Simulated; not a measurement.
# NiF3: which magnetic order is lowest

Does NiF3 prefer parallel or opposed moments?

Method: LDA with U = 6 eV on Ni d; plane-wave spin-polarised DFT, collinear, default PAW files, self-consistent single point.

Report form: the programs' logs are mostly left out.

**1. The starting structure**

It takes space group P-1 (No. 2, triclinic). The conventional cell has a = 3.218 Å, b = 5.290 Å, c = 7.676 Å, α = 107.77°, β = 98.93°, γ = 90.36°. Ni has 6 F at 2.01 to 2.08 Å nearest. Nearest to Ni lie 6 F at 2.02 to 2.08 Å. Nearest to F lie 3 Ni at 2.01 to 2.08 Å. Nearest to F lie 1 F at 1.47 Å. F has 3 Ni at 2.02 to 2.08 Å nearest. Farther neighbours and most contacts between anions are not listed.

**2. Start 1: ferro ++**

The first start has every moment pointing the same way.

input.yaml

```yaml
crystal:
  lattice:
    - [3.2176451714, 0.0, 0.0]
    - [-0.0329965736, 5.2895737318, 0.0]
    - [-1.1913428882, -2.3500417053, 7.2093084197]
  atoms:
    - { symbol: Ni, position: [0.0, 0.0, 0.0], spin: 2.0 }
    - { symbol: Ni, position: [0.5, 0.5, 0.0], spin: 2.0 }
    - { symbol: F, position: [0.054162, 0.393979, 0.131981] }
    - { symbol: F, position: [0.771843, 0.484962, 0.467063] }
    - { symbol: F, position: [0.450328, 0.1046, 0.864563] }
    - { symbol: F, position: [0.945838, 0.606021, 0.868019] }
    - { symbol: F, position: [0.228157, 0.515038, 0.532937] }
    - { symbol: F, position: [0.549672, 0.8954, 0.135437] }
magnetization:
  spin_polarized: true
kpoints:
  mp_grid: { grid: [8, 6, 4] }
hamiltonian:
  xc: lda
  hubbard:
    sites: [{ species: Ni, l: d, u_eff: 6.0 }]
    projectors: ortho-atomic
scf:
  occupations: { method: fermi_dirac, width: 0.1 }
checkpoint:
  write: ground.run
  compress: false
  write_wavefunctions: false
  write_every: 100000
```

Started as:

```
$ dft run input.yaml --threads 4 --pin off --max-ram 8192MiB --backend cpu --events-out ev --progress --plain --runs-dir out
```

Run time: 43 s. Hardware: 4 threads of Arm Neoverse V2, shared host; peak memory 1.2 GiB.

Site moment by atom:

```
atom  site moment (μB)
 Ni1              1.72
 Ni2              1.73
  F3              0.10
  F4              0.00
  F5              0.10
  F6              0.10
  F7              0.00
  F8              0.10
```

The run ends ferromagnetic, with moments up to 1.73 μB.

**3. Start 2: antiferro +−**

Now an order with opposed moments, at the same cutoff and smearing.

The shells start from the occupation matrices of the lowest run so far, in the hope that the orders share one orbital state.

input.yaml

```yaml
crystal:
  lattice:
    - [3.2176451714, 0.0, 0.0]
    - [-0.0329965736, 5.2895737318, 0.0]
    - [-1.1913428882, -2.3500417053, 7.2093084197]
  atoms:
    - { symbol: Ni, position: [0.0, 0.0, 0.0], spin: 2.0 }
    - { symbol: Ni, position: [0.5, 0.5, 0.0], spin: -2.0 }
    - { symbol: F, position: [0.054162, 0.393979, 0.131981] }
    - { symbol: F, position: [0.771843, 0.484962, 0.467063] }
    - { symbol: F, position: [0.450328, 0.1046, 0.864563] }
    - { symbol: F, position: [0.945838, 0.606021, 0.868019] }
    - { symbol: F, position: [0.228157, 0.515038, 0.532937] }
    - { symbol: F, position: [0.549672, 0.8954, 0.135437] }
magnetization:
  spin_polarized: true
kpoints:
  mp_grid: { grid: [8, 6, 4] }
hamiltonian:
  xc: lda
  hubbard:
    occupation_matrices:
      a0_more:
        matrix:
          - [0.998, 0.0, 0.0, 0.0, 0.0]
          - [0.0, 0.998, 0.0, 0.0, 0.0]
          - [0.0, 0.0, 0.998, 0.0, 0.0]
          - [0.0, 0.0, 0.0, 0.998, 0.0]
          - [0.0, 0.0, 0.0, 0.0, 0.998]
      a0_less:
        matrix:
          - [0.9974, -0.0007, -0.0079, -0.0066, -0.0005]
          - [-0.0007, 0.4432, -0.0007, -0.0006, -0.4268]
          - [-0.0079, -0.0007, 0.4965, -0.4286, 0.0012]
          - [-0.0066, -0.0006, -0.4286, 0.6317, 0.0011]
          - [-0.0005, -0.4268, 0.0012, 0.0011, 0.6696]
      a1_more:
        matrix:
          - [0.998, 0.0, 0.0, 0.0, 0.0]
          - [0.0, 0.998, 0.0, 0.0, 0.0]
          - [0.0, 0.0, 0.998, 0.0, 0.0]
          - [0.0, 0.0, 0.0, 0.998, 0.0]
          - [0.0, 0.0, 0.0, 0.0, 0.998]
      a1_less:
        matrix:
          - [0.9973, 0.0002, 0.0053, 0.0048, 0.0002]
          - [0.0002, 0.4554, 0.0032, 0.0098, -0.4289]
          - [0.0053, 0.0032, 0.4892, -0.4276, -0.0066]
          - [0.0048, 0.0098, -0.4276, 0.6384, 0.0001]
          - [0.0002, -0.4289, -0.0066, 0.0001, 0.6588]
    sites:
      - { site: 0, l: d, u_eff: 6.0, starting_ns: [{ spin: up, occupation_matrix: a0_more }, { spin: down, occupation_matrix: a0_less }] }
      - { site: 1, l: d, u_eff: 6.0, starting_ns: [{ spin: up, occupation_matrix: a1_less }, { spin: down, occupation_matrix: a1_more }] }
    projectors: ortho-atomic
scf:
  occupations: { method: fermi_dirac, width: 0.1 }
  lower_state_search: "off"
checkpoint:
  write: ground.run
  compress: false
  write_wavefunctions: false
  write_every: 100000
```

The job ended after 32 s (4 threads; peak memory 1.2 GiB).

Site moment by atom:

```
atom  site moment (μB)
 Ni1              1.73
 Ni2             -1.73
  F3             -0.03
  F4              0.00
  F5              0.03
  F6             -0.03
  F7              0.00
  F8              0.03
```

The run ends antiferromagnetic, with moments up to 1.73 μB, 0.554 meV an atom above the first run in free energy.

**4. Order 3, typed as antiferro q=(0,1/2,0) +−+−**

Wavevectors q are in fractions of the reciprocal vectors of the first cell as typed.

To compare like with like, the orbital state of the lowest run so far is carried over.

This order needs a doubled cell of 16 atoms.

input.yaml

```yaml
crystal:
  lattice:
    - [3.2176451714, 0.0, 0.0]
    - [-0.0659931472, 10.5791474636, 0.0]
    - [-1.1913428882, -2.3500417053, 7.2093084197]
  atoms:
    - { symbol: Ni, position: [0.0, 0.0, 0.0], spin: 2.0 }
    - { symbol: Ni, position: [0.0, 0.5, 0.0], spin: -2.0 }
    - { symbol: Ni, position: [0.5, 0.25, 0.0], spin: 2.0 }
    - { symbol: Ni, position: [0.5, 0.75, 0.0], spin: -2.0 }
    - { symbol: F, position: [0.054162, 0.1969895, 0.131981] }
    - { symbol: F, position: [0.054162, 0.6969895, 0.131981] }
    - { symbol: F, position: [0.771843, 0.242481, 0.467063] }
    - { symbol: F, position: [0.771843, 0.742481, 0.467063] }
    - { symbol: F, position: [0.450328, 0.0523, 0.864563] }
    - { symbol: F, position: [0.450328, 0.5523, 0.864563] }
    - { symbol: F, position: [0.945838, 0.3030105, 0.868019] }
    - { symbol: F, position: [0.945838, 0.8030105, 0.868019] }
    - { symbol: F, position: [0.228157, 0.257519, 0.532937] }
    - { symbol: F, position: [0.228157, 0.757519, 0.532937] }
    - { symbol: F, position: [0.549672, 0.4477, 0.135437] }
    - { symbol: F, position: [0.549672, 0.9477, 0.135437] }
magnetization:
  spin_polarized: true
kpoints:
  mp_grid: { grid: [8, 3, 4] }
hamiltonian:
  xc: lda
  hubbard:
    occupation_matrices:
      a0_more:
        matrix:
          - [0.998, 0.0, 0.0, 0.0, 0.0]
          - [0.0, 0.998, 0.0, 0.0, 0.0]
          - [0.0, 0.0, 0.998, 0.0, 0.0]
          - [0.0, 0.0, 0.0, 0.998, 0.0]
          - [0.0, 0.0, 0.0, 0.0, 0.998]
      a0_less:
        matrix:
          - [0.9974, -0.0007, -0.0079, -0.0066, -0.0005]
          - [-0.0007, 0.4432, -0.0007, -0.0006, -0.4268]
          - [-0.0079, -0.0007, 0.4965, -0.4286, 0.0012]
          - [-0.0066, -0.0006, -0.4286, 0.6317, 0.0011]
          - [-0.0005, -0.4268, 0.0012, 0.0011, 0.6696]
      a1_more:
        matrix:
          - [0.998, 0.0, 0.0, 0.0, 0.0]
          - [0.0, 0.998, 0.0, 0.0, 0.0]
          - [0.0, 0.0, 0.998, 0.0, 0.0]
          - [0.0, 0.0, 0.0, 0.998, 0.0]
          - [0.0, 0.0, 0.0, 0.0, 0.998]
      a1_less:
        matrix:
          - [0.9973, 0.0002, 0.0053, 0.0048, 0.0002]
          - [0.0002, 0.4554, 0.0032, 0.0098, -0.4289]
          - [0.0053, 0.0032, 0.4892, -0.4276, -0.0066]
          - [0.0048, 0.0098, -0.4276, 0.6384, 0.0001]
          - [0.0002, -0.4289, -0.0066, 0.0001, 0.6588]
    sites:
      - { site: 0, l: d, u_eff: 6.0, starting_ns: [{ spin: up, occupation_matrix: a0_more }, { spin: down, occupation_matrix: a0_less }] }
      - { site: 1, l: d, u_eff: 6.0, starting_ns: [{ spin: up, occupation_matrix: a0_less }, { spin: down, occupation_matrix: a0_more }] }
      - { site: 2, l: d, u_eff: 6.0, starting_ns: [{ spin: up, occupation_matrix: a1_more }, { spin: down, occupation_matrix: a1_less }] }
      - { site: 3, l: d, u_eff: 6.0, starting_ns: [{ spin: up, occupation_matrix: a1_less }, { spin: down, occupation_matrix: a1_more }] }
    projectors: ortho-atomic
scf:
  occupations: { method: fermi_dirac, width: 0.1 }
  lower_state_search: "off"
checkpoint:
  write: ground.run
  compress: false
  write_wavefunctions: false
  write_every: 100000
```

Wall time 62 s (4 threads); peak memory 1.9 GiB.

Site moment by atom:

```
atom  site moment (μB)
 Ni1              1.72
 Ni2             -1.72
 Ni3              1.73
 Ni4             -1.73
  F5              0.10
  F6             -0.10
  F7              0.00
  F8              0.00
  F9              0.10
 F10             -0.10
 F11              0.03
 F12             -0.03
 F13              0.00
 F14              0.00
 F15             -0.03
 F16              0.03
```

The run ends antiferromagnetic, with moments up to 1.73 μB, 0.184 meV an atom above the first run in free energy.

**5. Start 4: antiferro q=(1/2,1/2,0) +−+−**

The density is converged from the given moments; the state reached depends on that start.

The shells start from the occupation matrices of the lowest run so far, in the hope that the orders share one orbital state.

This order needs a doubled cell of 16 atoms.

This run holds the same structure in another cell (a 3.218 → 6.435 Å, b 10.579 → 6.174 Å, α 107.8 → 110.0°, γ 90.4 → 58.9°).

input.yaml, the sections that differ from step 4:

```yaml
crystal:
  lattice:
    - [6.4352903428, 0.0, 0.0]
    - [3.1846485978, 5.2895737318, 0.0]
    - [-1.1913428882, -2.3500417053, 7.2093084197]
  atoms:
    - { symbol: Ni, position: [0.0, 0.0, 0.0], spin: 2.0 }
    - { symbol: Ni, position: [0.5, 0.0, 0.0], spin: -2.0 }
    - { symbol: Ni, position: [0.0, 0.5, 0.0], spin: 2.0 }
    - { symbol: Ni, position: [0.5, 0.5, 0.0], spin: -2.0 }
    - { symbol: F, position: [0.8300915, 0.393979, 0.131981] }
    - { symbol: F, position: [0.3300915, 0.393979, 0.131981] }
    - { symbol: F, position: [0.1434405, 0.484962, 0.467063] }
    - { symbol: F, position: [0.6434405, 0.484962, 0.467063] }
    - { symbol: F, position: [0.172864, 0.1046, 0.864563] }
    - { symbol: F, position: [0.672864, 0.1046, 0.864563] }
    - { symbol: F, position: [0.1699085, 0.606021, 0.868019] }
    - { symbol: F, position: [0.6699085, 0.606021, 0.868019] }
    - { symbol: F, position: [0.8565595, 0.515038, 0.532937] }
    - { symbol: F, position: [0.3565595, 0.515038, 0.532937] }
    - { symbol: F, position: [0.827136, 0.8954, 0.135437] }
    - { symbol: F, position: [0.327136, 0.8954, 0.135437] }
kpoints:
  mp_grid: { grid: [5, 5, 4] }
# magnetization, hamiltonian, scf, checkpoint: as in step 4
```

The job ended after 97 s (4 threads; peak memory 2.3 GiB).

The run ends antiferromagnetic, with moments up to 1.73 μB.

**6. Order 5, typed as antiferro q=(1/2,0,0) +−+−**

To compare like with like, the orbital state of the lowest run so far is carried over.

This order needs a doubled cell of 16 atoms.

This run holds the same structure in another cell (b 6.174 → 5.290 Å, α 110.0 → 107.8°, γ 58.9 → 90.4°).

input.yaml

```yaml
crystal:
  lattice:
    - [6.4352903428, 0.0, 0.0]
    - [-0.0329965736, 5.2895737318, 0.0]
    - [-1.1913428882, -2.3500417053, 7.2093084197]
  atoms:
    - { symbol: Ni, position: [0.0, 0.0, 0.0], spin: 2.0 }
    - { symbol: Ni, position: [0.5, 0.0, 0.0], spin: -2.0 }
    - { symbol: Ni, position: [0.25, 0.5, 0.0], spin: 2.0 }
    - { symbol: Ni, position: [0.75, 0.5, 0.0], spin: -2.0 }
    - { symbol: F, position: [0.027081, 0.393979, 0.131981] }
    - { symbol: F, position: [0.527081, 0.393979, 0.131981] }
    - { symbol: F, position: [0.3859215, 0.484962, 0.467063] }
    - { symbol: F, position: [0.8859215, 0.484962, 0.467063] }
    - { symbol: F, position: [0.225164, 0.1046, 0.864563] }
    - { symbol: F, position: [0.725164, 0.1046, 0.864563] }
    - { symbol: F, position: [0.472919, 0.606021, 0.868019] }
    - { symbol: F, position: [0.972919, 0.606021, 0.868019] }
    - { symbol: F, position: [0.1140785, 0.515038, 0.532937] }
    - { symbol: F, position: [0.6140785, 0.515038, 0.532937] }
    - { symbol: F, position: [0.274836, 0.8954, 0.135437] }
    - { symbol: F, position: [0.774836, 0.8954, 0.135437] }
magnetization:
  spin_polarized: true
kpoints:
  mp_grid: { grid: [4, 6, 4] }
hamiltonian:
  xc: lda
  hubbard:
    occupation_matrices:
      a0_more:
        matrix:
          - [0.998, 0.0, 0.0, 0.0, 0.0]
          - [0.0, 0.998, 0.0, 0.0, 0.0]
          - [0.0, 0.0, 0.998, 0.0, 0.0]
          - [0.0, 0.0, 0.0, 0.998, 0.0]
          - [0.0, 0.0, 0.0, 0.0, 0.998]
      a0_less:
        matrix:
          - [0.9975, -0.0006, -0.008, -0.0068, -0.0004]
          - [-0.0006, 0.4431, -0.0009, -0.0008, -0.4267]
          - [-0.008, -0.0009, 0.4951, -0.4288, 0.0014]
          - [-0.0068, -0.0008, -0.4288, 0.6323, 0.0012]
          - [-0.0004, -0.4267, 0.0014, 0.0012, 0.6698]
      a1_more:
        matrix:
          - [0.998, 0.0, 0.0, 0.0, 0.0]
          - [0.0, 0.998, 0.0, 0.0, 0.0]
          - [0.0, 0.0, 0.998, 0.0, 0.0]
          - [0.0, 0.0, 0.0, 0.998, 0.0]
          - [0.0, 0.0, 0.0, 0.0, 0.998]
      a1_less:
        matrix:
          - [0.9974, 0.0001, 0.0055, 0.0048, 0.0001]
          - [0.0001, 0.4557, 0.0028, 0.0097, -0.4288]
          - [0.0055, 0.0028, 0.4876, -0.4279, -0.0066]
          - [0.0048, 0.0097, -0.4279, 0.6391, 0.0003]
          - [0.0001, -0.4288, -0.0066, 0.0003, 0.6589]
    sites:
      - { site: 0, l: d, u_eff: 6.0, starting_ns: [{ spin: up, occupation_matrix: a0_more }, { spin: down, occupation_matrix: a0_less }] }
      - { site: 1, l: d, u_eff: 6.0, starting_ns: [{ spin: up, occupation_matrix: a0_less }, { spin: down, occupation_matrix: a0_more }] }
      - { site: 2, l: d, u_eff: 6.0, starting_ns: [{ spin: up, occupation_matrix: a1_more }, { spin: down, occupation_matrix: a1_less }] }
      - { site: 3, l: d, u_eff: 6.0, starting_ns: [{ spin: up, occupation_matrix: a1_less }, { spin: down, occupation_matrix: a1_more }] }
    projectors: ortho-atomic
scf:
  occupations: { method: fermi_dirac, width: 0.1 }
  lower_state_search: "off"
checkpoint:
  write: ground.run
  compress: false
  write_wavefunctions: false
  write_every: 100000
```

It took 2.3 min on 4 threads; peak memory 2.2 GiB.

The run ends antiferromagnetic, with moments up to 1.73 μB.

**7. Order 6, typed as antiferro q=(1/2,1/2,0) +−−+**

The shells start from the occupation matrices of the lowest run so far, in the hope that the orders share one orbital state.

The cell is doubled to 16 atoms to hold this order.

input.yaml

```yaml
crystal:
  lattice:
    - [6.4352903428, 0.0, 0.0]
    - [3.1846485978, 5.2895737318, 0.0]
    - [-1.1913428882, -2.3500417053, 7.2093084197]
  atoms:
    - { symbol: Ni, position: [0.0, 0.0, 0.0], spin: 2.0 }
    - { symbol: Ni, position: [0.5, 0.0, 0.0], spin: -2.0 }
    - { symbol: Ni, position: [0.0, 0.5, 0.0], spin: -2.0 }
    - { symbol: Ni, position: [0.5, 0.5, 0.0], spin: 2.0 }
    - { symbol: F, position: [0.8300915, 0.393979, 0.131981] }
    - { symbol: F, position: [0.3300915, 0.393979, 0.131981] }
    - { symbol: F, position: [0.1434405, 0.484962, 0.467063] }
    - { symbol: F, position: [0.6434405, 0.484962, 0.467063] }
    - { symbol: F, position: [0.172864, 0.1046, 0.864563] }
    - { symbol: F, position: [0.672864, 0.1046, 0.864563] }
    - { symbol: F, position: [0.1699085, 0.606021, 0.868019] }
    - { symbol: F, position: [0.6699085, 0.606021, 0.868019] }
    - { symbol: F, position: [0.8565595, 0.515038, 0.532937] }
    - { symbol: F, position: [0.3565595, 0.515038, 0.532937] }
    - { symbol: F, position: [0.827136, 0.8954, 0.135437] }
    - { symbol: F, position: [0.327136, 0.8954, 0.135437] }
magnetization:
  spin_polarized: true
kpoints:
  mp_grid: { grid: [5, 5, 4] }
hamiltonian:
  xc: lda
  hubbard:
    occupation_matrices:
      a0_more:
        matrix:
          - [0.998, 0.0, 0.0, 0.0, 0.0]
          - [0.0, 0.998, 0.0, 0.0, 0.0]
          - [0.0, 0.0, 0.998, 0.0, 0.0]
          - [0.0, 0.0, 0.0, 0.998, 0.0]
          - [0.0, 0.0, 0.0, 0.0, 0.998]
      a0_less:
        matrix:
          - [0.9975, -0.0006, -0.008, -0.0068, -0.0004]
          - [-0.0006, 0.4431, -0.0009, -0.0008, -0.4267]
          - [-0.008, -0.0009, 0.4951, -0.4288, 0.0014]
          - [-0.0068, -0.0008, -0.4288, 0.6323, 0.0012]
          - [-0.0004, -0.4267, 0.0014, 0.0012, 0.6698]
      a1_more:
        matrix:
          - [0.998, 0.0, 0.0, 0.0, 0.0]
          - [0.0, 0.998, 0.0, 0.0, 0.0]
          - [0.0, 0.0, 0.998, 0.0, 0.0]
          - [0.0, 0.0, 0.0, 0.998, 0.0]
          - [0.0, 0.0, 0.0, 0.0, 0.998]
      a1_less:
        matrix:
          - [0.9974, 0.0001, 0.0055, 0.0048, 0.0001]
          - [0.0001, 0.4557, 0.0028, 0.0097, -0.4288]
          - [0.0055, 0.0028, 0.4876, -0.4279, -0.0066]
          - [0.0048, 0.0097, -0.4279, 0.6391, 0.0003]
          - [0.0001, -0.4288, -0.0066, 0.0003, 0.6589]
    sites:
      - { site: 0, l: d, u_eff: 6.0, starting_ns: [{ spin: up, occupation_matrix: a0_more }, { spin: down, occupation_matrix: a0_less }] }
      - { site: 1, l: d, u_eff: 6.0, starting_ns: [{ spin: up, occupation_matrix: a0_less }, { spin: down, occupation_matrix: a0_more }] }
      - { site: 2, l: d, u_eff: 6.0, starting_ns: [{ spin: up, occupation_matrix: a1_less }, { spin: down, occupation_matrix: a1_more }] }
      - { site: 3, l: d, u_eff: 6.0, starting_ns: [{ spin: up, occupation_matrix: a1_more }, { spin: down, occupation_matrix: a1_less }] }
    projectors: ortho-atomic
scf:
  occupations: { method: fermi_dirac, width: 0.1 }
  lower_state_search: "off"
checkpoint:
  write: ground.run
  compress: false
  write_wavefunctions: false
  write_every: 100000
```

The job ended after 100 s (4 threads; peak memory 2.2 GiB).

The run ends antiferromagnetic, with moments up to 1.73 μB.

**8. Order 7, typed as ferro ++**

The same order again, its shells started from the orbital state of the lowest run.

input.yaml

```yaml
crystal:
  lattice:
    - [3.2176451714, 0.0, 0.0]
    - [-0.0329965736, 5.2895737318, 0.0]
    - [-1.1913428882, -2.3500417053, 7.2093084197]
  atoms:
    - { symbol: Ni, position: [0.0, 0.0, 0.0], spin: 2.0 }
    - { symbol: Ni, position: [0.5, 0.5, 0.0], spin: 2.0 }
    - { symbol: F, position: [0.054162, 0.393979, 0.131981] }
    - { symbol: F, position: [0.771843, 0.484962, 0.467063] }
    - { symbol: F, position: [0.450328, 0.1046, 0.864563] }
    - { symbol: F, position: [0.945838, 0.606021, 0.868019] }
    - { symbol: F, position: [0.228157, 0.515038, 0.532937] }
    - { symbol: F, position: [0.549672, 0.8954, 0.135437] }
magnetization:
  spin_polarized: true
kpoints:
  mp_grid: { grid: [8, 6, 4] }
hamiltonian:
  xc: lda
  hubbard:
    occupation_matrices:
      a0_more:
        matrix:
          - [0.998, 0.0, 0.0, 0.0, 0.0]
          - [0.0, 0.998, 0.0, 0.0, 0.0]
          - [0.0, 0.0, 0.998, 0.0, 0.0]
          - [0.0, 0.0, 0.0, 0.998, 0.0]
          - [0.0, 0.0, 0.0, 0.0, 0.998]
      a0_less:
        matrix:
          - [0.9975, -0.0006, -0.008, -0.0068, -0.0004]
          - [-0.0006, 0.4431, -0.0009, -0.0008, -0.4267]
          - [-0.008, -0.0009, 0.4951, -0.4288, 0.0014]
          - [-0.0068, -0.0008, -0.4288, 0.6323, 0.0012]
          - [-0.0004, -0.4267, 0.0014, 0.0012, 0.6698]
      a1_more:
        matrix:
          - [0.998, 0.0, 0.0, 0.0, 0.0]
          - [0.0, 0.998, 0.0, 0.0, 0.0]
          - [0.0, 0.0, 0.998, 0.0, 0.0]
          - [0.0, 0.0, 0.0, 0.998, 0.0]
          - [0.0, 0.0, 0.0, 0.0, 0.998]
      a1_less:
        matrix:
          - [0.9974, 0.0001, 0.0055, 0.0048, 0.0001]
          - [0.0001, 0.4557, 0.0028, 0.0097, -0.4288]
          - [0.0055, 0.0028, 0.4876, -0.4279, -0.0066]
          - [0.0048, 0.0097, -0.4279, 0.6391, 0.0003]
          - [0.0001, -0.4288, -0.0066, 0.0003, 0.6589]
    sites:
      - { site: 0, l: d, u_eff: 6.0, starting_ns: [{ spin: up, occupation_matrix: a0_more }, { spin: down, occupation_matrix: a0_less }] }
      - { site: 1, l: d, u_eff: 6.0, starting_ns: [{ spin: up, occupation_matrix: a1_more }, { spin: down, occupation_matrix: a1_less }] }
    projectors: ortho-atomic
scf:
  occupations: { method: fermi_dirac, width: 0.1 }
  lower_state_search: "off"
checkpoint:
  write: ground.run
  compress: false
  write_wavefunctions: false
  write_every: 100000
```

The job ended after 33 s (4 threads; peak memory 1.1 GiB; 2.1 min of CPU time).

The run ends ferromagnetic, with moments up to 1.73 μB.

It ends on the same state as the earlier run of this order.

(Continued in part 2 of 2.)

[Logs and program files are shortened in this print: banners, set-up blocks, solver, clock and traceback lines can be left out without a mark of their own.]

[Logs are printed without paths, hosts, clocks, repeated set-up lines and the standing remarks that a program may print on its own settings, such as how far it seeks lower states.]

[Hosts, paths, dates, database ids (printed as entryN), source tags and the programs' standing remarks are cut or masked in the printed files.]

[Where a cell is said to come from a database of computed structures, the database is the Materials Project.]
